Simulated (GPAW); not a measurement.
# BaMnO3: which magnetic order is lowest

Aim: find out whether BaMnO3 carries moments, and which collinear order costs least.

Program: GPAW 26.7.0. Level of theory: PBE with U = 4 eV on Mn d; plane waves with GPAW's PAW setups, scalar-relativistic. Results are calculated unless marked as measured.

## 1. Starting point

It takes space group P6_3/mmc (No. 194, hexagonal). The conventional cell has a = 5.699 Å, b = 5.699 Å, c = 4.815 Å, α = 90.00°, β = 90.00°, γ = 120.00°. Ba has 12 O at 2.85 to 3.01 Å nearest. Mn has 6 O at 1.90 Å nearest. Nearest to O lie 2 Mn at 1.90 Å and 4 Ba at 2.85 to 3.01 Å. Farther neighbours and most contacts between anions are not listed.

## 2. Order 1, typed as ferro ++

The parallel start comes first: it fits the smallest cell, keeps the most symmetry and shows whether parallel moments form. A Hubbard U of customary size acts on the open shell; it was not fitted to this crystal.

Input file order1.py:

```python
import json
import numpy as np
from ase import Atoms
from ase.parallel import paropen, parprint
from gpaw import GPAW

atoms = Atoms(['Ba', 'Ba', 'Mn', 'Mn', 'O', 'O', 'O', 'O', 'O', 'O'],
    cell=[[5.6991, 0.0, 0.0],
         [-2.84955, 4.93556538, 0.0],
         [0.0, 0.0, 4.8148]],
    scaled_positions=[[0.33333333, 0.66666667, 0.75],
         [0.66666667, 0.33333333, 0.25],
         [0.0, 0.0, 0.0],
         [0.0, 0.0, 0.5],
         [0.1495, 0.299, 0.25],
         [0.8505, 0.1495, 0.75],
         [0.701, 0.8505, 0.25],
         [0.8505, 0.701, 0.75],
         [0.1495, 0.8505, 0.25],
         [0.299, 0.1495, 0.75]],
    pbc=True,
    magmoms=[0.0, 0.0, 4.5, 4.5, 0.0, 0.0, 0.0, 0.0, 0.0, 0.0])
atoms.calc = GPAW(mode={'name': 'pw', 'ecut': 700},
    xc='PBE',
    kpts={'size': (6, 6, 6), 'gamma': True},
    occupations={'name': 'fermi-dirac', 'width': 0.05},
    convergence={'density': 1e-05, 'energy': 1e-05},
    maxiter=200,
    setups={'Mn': ':d,4.0'},
    symmetry={'tolerance': 1e-4},
    txt='order1.txt')
e = atoms.get_potential_energy(force_consistent=True)
res = {'free_energy': e, 'energy_sigma0': atoms.get_potential_energy(), 'fermi_energy': atoms.calc.get_fermi_level()}
res['moments'] = atoms.get_magnetic_moments().tolist()
res['total'] = atoms.get_magnetic_moment()
parprint('site moments (muB):', np.round(res['moments'], 3))
parprint(f"total moment: {res['total']:.3f} muB")
parprint(f'free energy: {e:.6f} eV')
atoms.calc.write('order1.gpw')
with paropen('results.json', 'w') as f:
    json.dump(res, f)
```

Run with:

```sh
> OMP_NUM_THREADS=1 mpirun -n 4 gpaw python order1.py > order1.log
```

The next run changes these lines of the input before it:

```diff
@@ -21,3 +21,3 @@
     pbc=True,
-    magmoms=[0.0, 0.0, 4.5, 4.5, 0.0, 0.0, 0.0, 0.0, 0.0, 0.0])
+    magmoms=[0.0, 0.0, 4.5, -4.5, 0.0, 0.0, 0.0, 0.0, 0.0, 0.0])
 atoms.calc = GPAW(mode={'name': 'pw', 'ecut': 700},
@@ -30,3 +30,3 @@
     symmetry={'tolerance': 1e-4},
-    txt='order1.txt')
+    txt='order2.txt')
 e = atoms.get_potential_energy(force_consistent=True)
@@ -38,3 +38,3 @@
 parprint(f'free energy: {e:.6f} eV')
-atoms.calc.write('order1.gpw')
+atoms.calc.write('order2.gpw')
 with paropen('results.json', 'w') as f:
```

The next run changes these lines of the input before it:

```diff
@@ -20,4 +20,3 @@
          [0.299, 0.1495, 0.75]],
-    pbc=True,
-    magmoms=[0.0, 0.0, 4.5, -4.5, 0.0, 0.0, 0.0, 0.0, 0.0, 0.0])
+    pbc=True)
 atoms.calc = GPAW(mode={'name': 'pw', 'ecut': 700},
@@ -30,11 +29,7 @@
     symmetry={'tolerance': 1e-4},
-    txt='order2.txt')
+    txt='nospin.txt')
 e = atoms.get_potential_energy(force_consistent=True)
 res = {'free_energy': e, 'energy_sigma0': atoms.get_potential_energy(), 'fermi_energy': atoms.calc.get_fermi_level()}
-res['moments'] = atoms.get_magnetic_moments().tolist()
-res['total'] = atoms.get_magnetic_moment()
-parprint('site moments (muB):', np.round(res['moments'], 3))
-parprint(f"total moment: {res['total']:.3f} muB")
 parprint(f'free energy: {e:.6f} eV')
-atoms.calc.write('order2.gpw')
+atoms.calc.write('nospin.gpw')
 with paropen('results.json', 'w') as f:
```

Q: Predict the largest site moment.

Opposed moments of equal size cancel, so the cell has no net moment. Symmetry leaves 3 kinds of site among the 10 atoms, and equivalent atoms carry values of equal size. The lowest state found is antiferromagnetic, reached from the start antiferro +-, with moments up to 2.95 μB.

| Quantity | Value |
| --- | --- |
| lowest state found | antiferromagnetic (started as antiferro +-) |
| largest site moment | 2.95 μB |
| next state | ferromagnetic, 95.4 meV a seeded atom higher |
| run without spin seeds, over the lowest | 2985 meV a seeded atom |

The next state costs 95 meV a seeded atom. Under a U a spinless open shell is left with part-filled orbitals, which the U penalises, so its energy is no clean measure of what the moments gain. This is the lowest of 3 finished starts, no proof of the ground state.

Wall times in the study that this comes from, which may hold more runs than are used here (GPAW, whole script, PBE+U, BaMnO3, 10 atoms, k-mesh 6×6×6, cutoff 700 eV): 3 runs, 66 s to 1.9 min each, on 4 MPI ranks of Intel Xeon Platinum 8488C (Sapphire Rapids), shared host.

[Logs and program files are shortened in this print: banners, set-up blocks, solver, clock and traceback lines can be left out without a mark of their own.]

[Logs are printed without paths, hosts, clocks, repeated set-up lines and the standing remarks that a program may print on its own settings, such as how far it seeks lower states.]

[Hosts, paths, dates, database ids (printed as entryN), source tags and the programs' standing remarks are cut or masked in the printed files.]

[Where a cell is said to come from a database of computed structures, the database is the Materials Project.]
